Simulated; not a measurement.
System: MnI2, space group P-3m1.

Symmetry: P-3m1, No. 164, trigonal system. Conventional cell: a = 4.160 Å, b = 4.160 Å, c = 6.820 Å, α = 90.00°, β = 90.00°, γ = 120.00°. Mn has 6 I at 2.95 Å nearest. Nearest to I lie 3 Mn at 2.95 Å. Farther neighbours and most contacts between anions are not listed.

```
Mn I
1.0
     4.16000    0.00000    0.00000
    -2.08000    3.60267    0.00000
     0.00000    0.00000    6.82000
Mn I
1 2
Direct
  0.00000 0.00000 0.00000
  0.33333 0.66667 0.25000
  0.66667 0.33333 0.75000
```

Method: PBEsol with U = 4 eV on Mn d; plane-wave spin-polarised DFT, collinear, PAW, self-consistent single point; PAW set soft_1. Run with cutoff 420 eV, 8×8×4 k-mesh, Fermi-Dirac occupations, smearing width 0.05 eV, initial order ferro +, supercell matrix ([1, 0, 0], [0, 1, 0], [0, 0, 1]), start orbitals atoms, PAW set soft 1, starting moments 4.5 0 0 μB. The run is spin-polarised. Functional: PBEsol with U = 4 eV on Mn d. The cell is a database entry; whether it is the phase that this substance takes at low temperature was not checked, so the results belong to this structure alone.

The database entry behind the starting cell has ideal inner coordinates that were not refined, so it need not match the best structure at ambient conditions.

Q: What does the calculation give for the site moment?

The site moments add up to 4.73 μB, near the cell's 5.00 μB; the rest lies between the atoms. Symmetry leaves 2 kinds of site among the 3 atoms, and equivalent atoms carry values of equal size. Of the site moment by atom, the largest in size is 4.65 μB, on Mn1.

Site moment by atom:

| atom | site moment (μB) |
| --- | --- |
| Mn1 | 4.65 |
| I2 | 0.04 |
| I3 | 0.04 |

Run time: 4.6 s on 4 threads of Arm Neoverse V1, shared host (SCF, PBEsol+U, spin-polarised, MnI2, 3 atoms, k-mesh 8×8×4, cutoff 420 eV).

[Logs and program files are shortened in this print: banners, set-up blocks, solver, clock and traceback lines can be left out without a mark of their own.]

[Logs are printed without paths, hosts, clocks, repeated set-up lines and the standing remarks that a program may print on its own settings, such as how far it seeks lower states.]

[Hosts, paths, dates, database ids (printed as entryN), source tags and the programs' standing remarks are cut or masked in the printed files.]

[Where a cell is said to come from a database of computed structures, the database is the Materials Project.]
